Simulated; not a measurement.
# Collinear magnetic orders of Mn6PtRh

Wanted: the moments of Mn6PtRh and the energy of each order that was tried.

Program: an electronic-structure code. Level of theory: PBEsol; plane-wave spin-polarised DFT, collinear, default PAW files, self-consistent single point. Results are calculated unless marked as measured.

### 1. The starting structure

It takes space group P4/mmm (No. 123, tetragonal). Conventional cell: a = 3.855 Å, b = 3.855 Å, c = 7.660 Å, α = 90.00°, β = 90.00°, γ = 90.00°. Mn has 4 Pt at 2.73 Å and 8 Mn at 2.73 Å nearest. Nearest to Mn lie 8 Mn at 2.70 Å and 4 Rh at 2.73 Å. Mn has 8 Mn at 2.70 to 2.73 Å and 2 Rh at 2.70 Å and 2 Pt at 2.73 Å nearest. Rh has 12 Mn at 2.70 to 2.73 Å nearest. Nearest to Pt lie 12 Mn at 2.73 Å. Farther neighbours are not listed.

As a file:

```cif
data_structure
_symmetry_space_group_name_H-M 'P 1'
_symmetry_Int_Tables_number 1
_cell_length_a 3.8548
_cell_length_b 3.8548
_cell_length_c 7.6601
_cell_angle_alpha 90.000
_cell_angle_beta 90.000
_cell_angle_gamma 90.000
_cell_volume 113.83
loop_
_atom_site_label
_atom_site_type_symbol
_atom_site_fract_x
_atom_site_fract_y
_atom_site_fract_z
_atom_site_occupancy
Mn1 Mn 0.50000 0.50000 0.00000 1
Mn2 Mn 0.50000 0.50000 0.50000 1
Mn3 Mn 0.50000 0.00000 0.25305 1
Mn4 Mn 0.50000 0.00000 0.74695 1
Mn5 Mn 0.00000 0.50000 0.25305 1
Mn6 Mn 0.00000 0.50000 0.74695 1
Rh7 Rh 0.00000 0.00000 0.50000 1
Pt8 Pt 0.00000 0.00000 0.00000 1
```

### 2. Run 1 (ferro ++++++)

The density is converged from the given moments; the state reached depends on that start.

All moments start parallel, the simplest order.

The input, input.yaml:

```yaml
crystal:
  lattice:
    - [3.85481719, 0.0, 0.0]
    - [0.0, 3.85481719, 0.0]
    - [0.0, 0.0, 7.66011398]
  atoms:
    - { symbol: Mn, position: [0.5, 0.5, 0.0], spin: 3.5 }
    - { symbol: Mn, position: [0.5, 0.5, 0.5], spin: 3.5 }
    - { symbol: Mn, position: [0.5, 0.0, 0.25305165], spin: 3.5 }
    - { symbol: Mn, position: [0.5, 0.0, 0.74694835], spin: 3.5 }
    - { symbol: Mn, position: [0.0, 0.5, 0.25305165], spin: 3.5 }
    - { symbol: Mn, position: [0.0, 0.5, 0.74694835], spin: 3.5 }
    - { symbol: Rh, position: [0.0, 0.0, 0.5] }
    - { symbol: Pt, position: [0.0, 0.0, 0.0] }
magnetization:
  spin_polarized: true
kpoints:
  mp_grid: { grid: [12, 12, 6] }
hamiltonian:
  xc: pbesol
scf:
  occupations: { method: fermi_dirac, width: 0.05 }
  lower_state_search: "off"
checkpoint:
  write: ground.run
  compress: false
  write_wavefunctions: false
  write_every: 100000
```

On the command line:

```
$ dft run input.yaml --threads 4 --pin off --max-ram 8192MiB --backend cpu --events-out ev --progress --plain --runs-dir out
```

Numbers of over 12 decimals in the logs are rounded to 6 here.

The program printed:

```text
Engine: dft, aarch64-unknown-linux-gnu
Pseudopotentials: kind: paw
Pseudopotential: Mn, paw, valence charge 15, recommended cutoff 420 eV (normal), Mn.paw
Pseudopotential: Rh, paw, valence charge 17, recommended cutoff 420 eV (normal), Rh.paw
Pseudopotential: Pt, paw, valence charge 18, recommended cutoff 420 eV (normal), Pt.paw
Functional definition: PBEsol
  exchange = pbesol_x
  correlation = pbesol_c
Crystal: 8 atoms, lattice volume = 113.826 Å³
Basis set: ecut = 420 eV, 2281 PW (Γ)
Bands: 88, of which v1, the nominal top of the filled ones, is band 63 counted from 1 (62 counted from 0)
Symmetry: 16 space group operations
Space group: P4/mmm (ITA 123), of the structure as read, at distance tolerance 4.8e-5 Å
Magnetic group: BNS 123.339 (UNI 999), of the structure as read, at distance tolerance 4.8e-5 Å
k-points: 112 of 864
Non-local potential: Mn, projectors of the file, l = 0: 3, l = 1: 2, l = 2: 3, l = 3: 1
Non-local potential: Rh, projectors of the file, l = 0: 3, l = 1: 2, l = 2: 2, l = 3: 1
Non-local potential: Pt, projectors of the file, l = 0: 3, l = 1: 2, l = 2: 2, l = 3: 1
PAW form: soft (Blöchl's): semilocal exchange-correlation on the pseudo side does not see the compensation charge
PAW frozen core: Mn, regenerated for the run's functional, and the local potential with it (the file was generated under x = pbe(κ = 0.804, μ = 0.219515), c = pbe(β = 0.066725))
PAW frozen core: Rh, regenerated for the run's functional, and the local potential with it (the file was generated under x = pbe(κ = 0.804, μ = 0.219515), c = pbe(β = 0.066725))
PAW frozen core: Pt, regenerated for the run's functional, and the local potential with it (the file was generated under x = pbe(κ = 0.804, μ = 0.219515), c = pbe(β = 0.066725))
PAW one-centre angular grid: Mn, 590 points (default); XC on 64 Gauss nodes
PAW one-centre angular grid: Rh, 590 points (default); XC on 64 Gauss nodes
PAW one-centre angular grid: Pt, 590 points (default); XC on 64 Gauss nodes
Initial density: superposition of atomic densities (chi_scale 0.1, normalization cell, long waves kept (reshape's long-wave potential 0.05 eV rms))
Starting moments: Σ|m| = 21 μB on 6 of 8 sites
Initial wavefunctions: pseudopotential atomic-orbital guess
Functional: x = pbesol(κ = 0.804, μ = 0.123457), c = pbesol(β = 0.046)
SCF iter   1: F=—  HF=-41966.771187 eV  |F-HF|=—  |Δ(HF+E_count)|=         —  Δρ=3.21e-1 (↑2.18e-1 ↓3.21e-1)  dr2=5.22e2  dr2_m=1.26e1  M=8.912 μB ∫|m|=13.059 μB  β_m=0.30  ethr=3.10e-3  ⟨swp⟩=4.1  Hψ=58097  notcnv=0  defer=353
preconditioner: auto → Kerker (q_TF=auto, 2.771 Å⁻¹)  [metal: Δε(μ)=0.001 eV  Ē_g=7.175 eV  σ=0.050 eV  W_gap=0.00  n_scr=38 (ndim 8)  ℏωp=27.2 eV  f_vac=0.000  D(μ)=13.38/eV (n_scr^D=178)]
spin=Collinear: Kerker preconditioning applied to the charge; magnetization (m = ρ↑ − ρ↓) channel mixes plain (no charge-response kernel on spin).
SCF iter   2: F=—  HF=-41939.068202 eV  |F-HF|=—  |Δ(HF+E_count)|=    2.77e1  Δρ=1.76e-1 (↑1.76e-1 ↓5.91e-2)  dr2=5.46e1  dr2_m=4.45e0  M=16.183 μB ∫|m|=16.492 μB  β_m=0.30  ethr=3.10e-3  ⟨swp⟩=4.0  Hψ=49079  notcnv=0  defer=2171
SCF iter   3: F=—  HF=-41933.057826 eV  |F-HF|=—  |Δ(HF+E_count)|=    6.01e0  Δρ=6.51e-2 (↑6.51e-2 ↓3.14e-2)  dr2=1.56e1  dr2_m=6.45e-1  M=18.313 μB ∫|m|=18.602 μB  β_m=0.30  ethr=3.10e-3  ⟨swp⟩=3.3  Hψ=41029  notcnv=0  defer=1939
SCF iter   4: F=—  HF=-41932.765423 eV  |F-HF|=—  |Δ(HF+E_count)|=   2.92e-1  Δρ=4.47e-2 (↑4.47e-2 ↓2.44e-2)  dr2=4.86e0  dr2_m=2.83e-1  M=18.711 μB ∫|m|=19.026 μB  β_m=0.30  ethr=3.10e-3  ⟨swp⟩=2.6  Hψ=30090  notcnv=0  defer=1964
SCF iter   5: F=—  HF=-41932.689386 eV  |F-HF|=—  |Δ(HF+E_count)|=   7.60e-2  Δρ=1.39e-2 (↑1.39e-2 ↓1.29e-2)  dr2=9.38e-1  dr2_m=5.18e-2  M=19.224 μB ∫|m|=19.542 μB  β_m=0.30  ethr=3.10e-3  ⟨swp⟩=2.6  Hψ=25592  notcnv=0  defer=1964
Mixer restart at iter 5: flushing history
spin-set hold released at iteration 5 (the charge has settled, or the pull on large starting moments outlasts its swing): the magnetisation degrees of freedom join the quasi-Newton model from the next iteration; the mixer history was flushed
SCF iter   6: F=—  HF=-41932.695779 eV  |F-HF|=—  |Δ(HF+E_count)|=   6.39e-3  Δρ=1.40e-2 (↑1.40e-2 ↓1.14e-2)  dr2=7.05e-1  dr2_m=3.31e-2  M=19.169 μB ∫|m|=19.460 μB  β_m=0.28  ethr=7.51e-4  ⟨swp⟩=2.3  Hψ=25121  notcnv=0  defer=1986
SCF iter   7: F=—  HF=-41932.692015 eV  |F-HF|=—  |Δ(HF+E_count)|=   3.76e-3  Δρ=9.67e-3 (↑9.67e-3 ↓7.18e-3)  dr2=4.32e-1  dr2_m=2.51e-2  M=19.206 μB ∫|m|=19.506 μB  β_m=0.30  ethr=5.64e-4  ⟨swp⟩=2.1  Hψ=22548  notcnv=0  defer=1982
SCF iter   8: F=—  HF=-41932.704283 eV  |F-HF|=—  |Δ(HF+E_count)|=   1.23e-2  Δρ=6.54e-3 (↑5.09e-3 ↓6.54e-3)  dr2=1.28e-1  dr2_m=1.17e-2  M=19.171 μB ∫|m|=19.492 μB  β_m=0.22  ethr=3.45e-4  ⟨swp⟩=2.1  Hψ=20918  notcnv=0  defer=1982
SCF iter   9: F=—  HF=-41932.704408 eV  |F-HF|=—  |Δ(HF+E_count)|=   1.25e-4  Δρ=3.38e-3 (↑3.13e-3 ↓3.38e-3)  dr2=5.56e-2  dr2_m=5.00e-3  M=19.166 μB ∫|m|=19.491 μB  β_m=0.26  ethr=1.02e-4  ⟨swp⟩=2.0  Hψ=21089  notcnv=0  defer=1982
[...]
SCF iter  13: F=—  HF=-41932.701940 eV  |F-HF|=—  |Δ(HF+E_count)|=   3.04e-4  Δρ=5.95e-4 (↑5.95e-4 ↓4.06e-4)  dr2=8.05e-4  dr2_m=7.74e-5  M=19.196 μB ∫|m|=19.532 μB  β_m=0.76  ethr=5.49e-7  ⟨swp⟩=2.0  Hψ=30638  notcnv=0  defer=1974
SCF iter  14: F=—  HF=-41932.701899 eV  |F-HF|=—  |Δ(HF+E_count)|=   4.10e-5  Δρ=3.20e-4 (↑2.73e-4 ↓3.20e-4)  dr2=4.54e-4  dr2_m=3.56e-5  M=19.221 μB ∫|m|=19.556 μB  β_m=0.88  ethr=5.49e-7  ⟨swp⟩=2.3  Hψ=25529  notcnv=0  defer=1973
SCF iter  15: F=—  HF=-41932.701902 eV  |F-HF|=—  |Δ(HF+E_count)|=   2.95e-6  Δρ=2.95e-4 (↑2.95e-4 ↓1.92e-4)  dr2=3.57e-4  dr2_m=8.33e-6  M=19.231 μB ∫|m|=19.566 μB  β_m=0.79  ethr=3.63e-7  ⟨swp⟩=1.9  Hψ=21756  notcnv=0  defer=1973
SCF iter  16: F=—  HF=-41932.701897 eV  |F-HF|=—  |Δ(HF+E_count)|=   5.09e-6  Δρ=3.25e-4 (↑3.25e-4 ↓1.79e-4)  dr2=3.09e-4  dr2_m=1.08e-5  M=19.232 μB ∫|m|=19.566 μB  β_m=0.60  ethr=2.86e-7  ⟨swp⟩=1.9  Hψ=20847  notcnv=0  defer=1973
SCF iter  17: F=—  HF=-41932.701883 eV  |F-HF|=—  |Δ(HF+E_count)|=   1.40e-5  Δρ=1.11e-4 (↑8.79e-5 ↓1.11e-4)  dr2=4.15e-5  dr2_m=2.97e-6  M=19.233 μB ∫|m|=19.568 μB  β_m=0.66  ethr=2.47e-7  ⟨swp⟩=1.1  Hψ=17877  notcnv=0  defer=1973
SCF iter  18: F=—  HF=-41932.701900 eV  |F-HF|=—  |Δ(HF+E_count)|=   1.69e-5  Δρ=7.02e-5 (↑7.02e-5 ↓5.36e-5)  dr2=2.29e-5  dr2_m=1.25e-6  M=19.235 μB ∫|m|=19.569 μB  β_m=0.69  ethr=3.32e-8  ⟨swp⟩=1.3  Hψ=18674  notcnv=0  defer=1973
SCF iter  19: F=—  HF=-41932.701901 eV  |F-HF|=—  |Δ(HF+E_count)|=   9.31e-7  Δρ=9.34e-5 (↑9.34e-5 ↓4.88e-5)  dr2=2.93e-5  dr2_m=9.43e-7  M=19.236 μB ∫|m|=19.570 μB  β_m=0.56  ethr=1.83e-8  ⟨swp⟩=2.0  Hψ=19924  notcnv=0  defer=1973
SCF iter  20: F=—  HF=-41932.701900 eV  |F-HF|=—  |Δ(HF+E_count)|=   1.04e-6  Δρ=3.57e-5 (↑3.57e-5 ↓2.24e-5)  dr2=4.14e-6  dr2_m=1.53e-7  M=19.236 μB ∫|m|=19.570 μB  β_m=0.78  ethr=1.83e-8  ⟨swp⟩=1.0  Hψ=17737  notcnv=0  defer=1973
SCF iter  21: F=—  HF=-41932.701900 eV  |F-HF|=—  |Δ(HF+E_count)|=   2.01e-7  Δρ=1.06e-5 (↑1.06e-5 ↓8.31e-6)  dr2=4.76e-7  dr2_m=2.07e-8  M=19.237 μB ∫|m|=19.571 μB  β_m=0.64  ethr=3.31e-9  ⟨swp⟩=1.5  Hψ=18140  notcnv=0  defer=1973
SCF iter  22: F=-41932.701900 eV  HF=-41932.701900 eV  |F-HF|=6.37e-8  |Δ(HF+E_count)|=   3.03e-8  Δρ=6.31e-6 (↑6.31e-6 ↓4.55e-6)  dr2=6.90e-8  dr2_m=1.48e-8  M=19.237 μB ∫|m|=19.571 μB  ethr=8.00e-11  ⟨swp⟩=1.4  Hψ=45245  notcnv=0
SCF 1 converged in 22 iterations: F = -41932.701900 eV  dr2 = 6.90e-8
  greatest PAW one-centre occupation: 1.001 electrons in one spin orbital (limit 2), on the Mn atom at site 0 (counted from 0), in its partial waves of l = 1
SCF converged after 22 iterations
Magnetization: 19.2366 μB (72.1183 up, 52.8817 down)
Absolute magnetization: 19.5738 μB (∫|ρ↑−ρ↓|, with the PAW one-centre terms)
Spin contamination: 0.3952 ħ² per cell (⟨S²⟩ above its minimum at these occupations)
Per-site moments (μB) at R_I (Å): [(3.157238, 1.124379), (2.977976, 1.113998), (3.076134, 1.113998), (3.076134, 1.113998), (3.076134, 1.113998), (3.076134, 1.113998), (0.137599, 1.113998), (0.227389, 1.124379)]
Free energy (F): -41932.701900 eV
Harris-Foulkes:  -41932.701900 eV  (|F-HF|=6.37e-8)
Internal energy: -41932.578921 eV  (E = F + TS)
E sigma→0 (E₀):  -41932.640410 eV
Entropy (-TS):   -0.122979 eV (-15.372 meV/atom)
Fermi energy:    16.776165 eV
--- Per-component energies (eV) ---
  E_band       = -1647.999733
  E_kinetic    = 3020.128680
  E_local      = -14228.734498  (includes V_loc(G=0)·N_el)
  E_nonlocal   = 2035.671187
  E_hartree    = 5664.195779
  E_xc         = -1151.419702
  E_vxc        = -1441.887934  (∫ρ·V_xc dr)
  E_paw        = -20471.219182  (= ΣΔE_a)
  E_vpaw       = -2361.546509  (= ΣTr[D̂ρ^β])
  E_aug_tail   = 0.000960  (compensation charges beyond the density's cutoff)
  E_ewald      = -16802.783227
  E_core_change = 1.581083  (= ΣΔE_core)
  E_smearing   = -0.122979  (= −TS)
  E_closure    = -0.000000  (closes the sum)
  Σ components = -41932.701900   (vs F -41932.701900, Δ=0.00e0)
```

It took 49 s on 4 threads of Arm Neoverse V2, shared host; peak memory 1.6 GiB.

The column dr2 measures how far the density is from self-consistency, as an energy; F and HF (Harris–Foulkes) agree once it is small.

Site moment by atom:

```
atom  site moment (μB)
 Mn1              3.16
 Mn2              2.98
 Mn3              3.08
 Mn4              3.08
 Mn5              3.08
 Mn6              3.08
 Rh7              0.14
 Pt8              0.23
```

The run ends ferromagnetic, with moments up to 3.16 μB.

### 3. Order 2, typed as ferri +−++++

Opposed moments come next; the k mesh has the same density, so that energies compare.

Edit input.yaml of step 2 so:

```diff
@@ -7,3 +7,3 @@
     - { symbol: Mn, position: [0.5, 0.5, 0.0], spin: 3.5 }
-    - { symbol: Mn, position: [0.5, 0.5, 0.5], spin: 3.5 }
+    - { symbol: Mn, position: [0.5, 0.5, 0.5], spin: -3.5 }
     - { symbol: Mn, position: [0.5, 0.0, 0.25305165], spin: 3.5 }
```

The program printed:

```text
[...]
Crystal: 8 atoms, lattice volume = 113.826 Å³
Basis set: ecut = 420 eV, 2281 PW (Γ)
Bands: 88, of which v1, the nominal top of the filled ones, is band 63 counted from 1 (62 counted from 0)
Symmetry: 16 space group operations
[...]
k-points: 112 of 864
[...]
Starting moments: Σ|m| = 21 μB on 6 of 8 sites
[...]
SCF iter   1: F=—  HF=-41967.121584 eV  |F-HF|=—  |Δ(HF+E_count)|=         —  Δρ=2.87e-1 (↑2.54e-1 ↓2.87e-1)  dr2=5.15e2  dr2_m=1.18e1  M=6.945 μB ∫|m|=12.867 μB  β_m=0.30  ethr=3.10e-3  ⟨swp⟩=4.1  Hψ=58790  notcnv=0  defer=400
[...]
SCF iter  19: F=-41934.018160 eV  HF=-41934.018160 eV  |F-HF|=1.75e-8  |Δ(HF+E_count)|=   2.34e-8  Δρ=1.79e-6 (↑1.51e-6 ↓1.79e-6)  dr2=2.03e-8  dr2_m=4.38e-10  M=13.357 μB ∫|m|=20.622 μB  ethr=8.00e-11  ⟨swp⟩=1.9  Hψ=41274  notcnv=0
SCF 1 converged in 19 iterations: F = -41934.018160 eV  dr2 = 2.03e-8
[...]
SCF converged after 19 iterations
Magnetization: 13.3565 μB (69.1783 up, 55.8217 down)
Absolute magnetization: 20.6215 μB (∫|ρ↑−ρ↓|, with the PAW one-centre terms)
[...]
Per-site moments (μB) at R_I (Å): [(3.125941, 1.124379), (-3.297879, 1.113998), (3.229405, 1.113998), (3.229405, 1.113998), (3.229405, 1.113998), (3.229405, 1.113998), (0.056792, 1.113998), (0.247014, 1.124379)]
Free energy (F): -41934.018160 eV
[...]
Internal energy: -41933.942642 eV  (E = F + TS)
E sigma→0 (E₀):  -41933.980401 eV
Entropy (-TS):   -0.075518 eV (-9.440 meV/atom)
Fermi energy:    16.856998 eV
[...]
```

Elapsed: 44 s, on 4 threads; peak memory 1.6 GiB; 2.9 min of CPU time.

Site moment by atom:

```
atom  site moment (μB)
 Mn1              3.13
 Mn2             -3.30
 Mn3              3.23
 Mn4              3.23
 Mn5              3.23
 Mn6              3.23
 Rh7              0.06
 Pt8              0.25
```

The run ends ferrimagnetic, with moments up to 3.30 μB, 165 meV an atom below the first run in free energy.

### 4. Order 3, typed as antiferro +++−−−

A self-consistent run from these starting moments shows which magnetic state they lead to.

input.yaml, the sections that differ from step 3:

```yaml
crystal:
  lattice:
    - [3.85481719, 0.0, 0.0]
    - [0.0, 3.85481719, 0.0]
    - [0.0, 0.0, 7.66011398]
  atoms:
    - { symbol: Mn, position: [0.5, 0.5, 0.0], spin: 3.5 }
    - { symbol: Mn, position: [0.5, 0.5, 0.5], spin: 3.5 }
    - { symbol: Mn, position: [0.5, 0.0, 0.25305165], spin: 3.5 }
    - { symbol: Mn, position: [0.5, 0.0, 0.74694835], spin: -3.5 }
    - { symbol: Mn, position: [0.0, 0.5, 0.25305165], spin: -3.5 }
    - { symbol: Mn, position: [0.0, 0.5, 0.74694835], spin: -3.5 }
    - { symbol: Rh, position: [0.0, 0.0, 0.5] }
    - { symbol: Pt, position: [0.0, 0.0, 0.0] }
# magnetization, kpoints, hamiltonian, scf, checkpoint: as in step 3
```

The program printed:

```text
[...]
Crystal: 8 atoms, lattice volume = 113.826 Å³
Basis set: ecut = 420 eV, 2281 PW (Γ)
Bands: 88, of which v1, the nominal top of the filled ones, is band 63 counted from 1 (62 counted from 0)
Symmetry: 4 space group operations
[...]
k-points: 196 of 864 (time reversal used)
[...]
Starting moments: Σ|m| = 21 μB on 6 of 8 sites
[...]
Per-site moments (μB) at R_I (Å): [(3.337264, 1.124379), (3.254797, 1.113998), (3.263658, 1.113998), (-2.880415, 1.113998), (-3.293602, 1.113998), (-3.075857, 1.113998), (0.019681, 1.113998), (0.022130, 1.124379)]
Free energy (F): -41935.059485 eV
[...]
Internal energy: -41934.984302 eV  (E = F + TS)
E sigma→0 (E₀):  -41935.021893 eV
Entropy (-TS):   -0.075183 eV (-9.398 meV/atom)
Fermi energy:    17.008892 eV
[...]
[key lines of the parts left out:]
SCF converged after 24 iterations
Magnetization: 0.6845 μB (62.8423 up, 62.1577 down)
```

It took 2.8 min on 4 threads; peak memory 2.6 GiB; 11 min of CPU time.

Site moment by atom:

```
atom  site moment (μB)
 Mn1              3.34
 Mn2              3.25
 Mn3              3.26
 Mn4             -2.88
 Mn5             -3.29
 Mn6             -3.08
 Rh7              0.02
 Pt8              0.02
```

The run ends ferrimagnetic, with moments up to 3.34 μB, 295 meV an atom below the first run in free energy.

### 5. Run 4 (antiferro +−++−−)

input.yaml, the sections that differ from step 4:

```yaml
crystal:
  lattice:
    - [3.85481719, 0.0, 0.0]
    - [0.0, 3.85481719, 0.0]
    - [0.0, 0.0, 7.66011398]
  atoms:
    - { symbol: Mn, position: [0.5, 0.5, 0.0], spin: 3.5 }
    - { symbol: Mn, position: [0.5, 0.5, 0.5], spin: -3.5 }
    - { symbol: Mn, position: [0.5, 0.0, 0.25305165], spin: 3.5 }
    - { symbol: Mn, position: [0.5, 0.0, 0.74694835], spin: 3.5 }
    - { symbol: Mn, position: [0.0, 0.5, 0.25305165], spin: -3.5 }
    - { symbol: Mn, position: [0.0, 0.5, 0.74694835], spin: -3.5 }
    - { symbol: Rh, position: [0.0, 0.0, 0.5] }
    - { symbol: Pt, position: [0.0, 0.0, 0.0] }
# magnetization, kpoints, hamiltonian, scf, checkpoint: as in step 4
```

The program printed:

```text
[...]
Crystal: 8 atoms, lattice volume = 113.826 Å³
Basis set: ecut = 420 eV, 2281 PW (Γ)
Bands: 88, of which v1, the nominal top of the filled ones, is band 63 counted from 1 (62 counted from 0)
Symmetry: 8 space group operations
[...]
k-points: 196 of 864
[...]
Starting moments: Σ|m| = 21 μB on 6 of 8 sites
[...]
Per-site moments (μB) at R_I (Å): [(3.046167, 1.124379), (-2.890161, 1.113998), (3.198754, 1.113998), (3.198754, 1.113998), (-3.177351, 1.113998), (-3.177351, 1.113998), (-0.051868, 1.113998), (0.055133, 1.124379)]
Free energy (F): -41934.996973 eV
[...]
Internal energy: -41934.909760 eV  (E = F + TS)
E sigma→0 (E₀):  -41934.953367 eV
Entropy (-TS):   -0.087213 eV (-10.902 meV/atom)
Fermi energy:    17.020142 eV
[...]
[key lines of the parts left out:]
SCF converged after 27 iterations
Magnetization: 0.1813 μB (62.5907 up, 62.4093 down)
```

The job ended after 1.8 min (4 threads; peak memory 2.4 GiB; 7 min of CPU time).

The run ends antiferromagnetic, with moments up to 3.20 μB, 287 meV an atom below the first run in free energy.

### 6. Run 5 (antiferro +−+−+−)

Edit input.yaml of step 5 so:

```diff
@@ -9,4 +9,4 @@
     - { symbol: Mn, position: [0.5, 0.0, 0.25305165], spin: 3.5 }
-    - { symbol: Mn, position: [0.5, 0.0, 0.74694835], spin: 3.5 }
-    - { symbol: Mn, position: [0.0, 0.5, 0.25305165], spin: -3.5 }
+    - { symbol: Mn, position: [0.5, 0.0, 0.74694835], spin: -3.5 }
+    - { symbol: Mn, position: [0.0, 0.5, 0.25305165], spin: 3.5 }
     - { symbol: Mn, position: [0.0, 0.5, 0.74694835], spin: -3.5 }
```

The program printed:

```text
[...]
Crystal: 8 atoms, lattice volume = 113.826 Å³
Basis set: ecut = 420 eV, 2281 PW (Γ)
Bands: 88, of which v1, the nominal top of the filled ones, is band 63 counted from 1 (62 counted from 0)
Symmetry: 8 space group operations
[...]
k-points: 112 of 864 (time reversal used)
[...]
Starting moments: Σ|m| = 21 μB on 6 of 8 sites
[...]
Per-site moments (μB) at R_I (Å): [(3.382373, 1.124379), (-3.294504, 1.113998), (3.167436, 1.113998), (-3.161774, 1.113998), (3.167436, 1.113998), (-3.161774, 1.113998), (-0.203196, 1.113998), (0.138446, 1.124379)]
Free energy (F): -41934.277640 eV
[...]
Internal energy: -41934.208748 eV  (E = F + TS)
E sigma→0 (E₀):  -41934.243194 eV
Entropy (-TS):   -0.068892 eV (-8.611 meV/atom)
Fermi energy:    16.972058 eV
[...]
[key lines of the parts left out:]
SCF converged after 26 iterations
Magnetization: 0.0296 μB (62.5148 up, 62.4852 down)
```

Wall time 2 min (4 threads); peak memory 1.7 GiB; 7.8 min of CPU time.

The run ends antiferromagnetic, with moments up to 3.38 μB, 197 meV an atom below the first run in free energy.

[end of part 1 of 2]

[Logs and program files are shortened in this print: banners, set-up blocks, solver, clock and traceback lines can be left out without a mark of their own.]

[Logs are printed without paths, hosts, clocks, repeated set-up lines and the standing remarks that a program may print on its own settings, such as how far it seeks lower states.]

[Hosts, paths, dates, database ids (printed as entryN), source tags and the programs' standing remarks are cut or masked in the printed files.]

[Where a cell is said to come from a database of computed structures, the database is the Materials Project.]
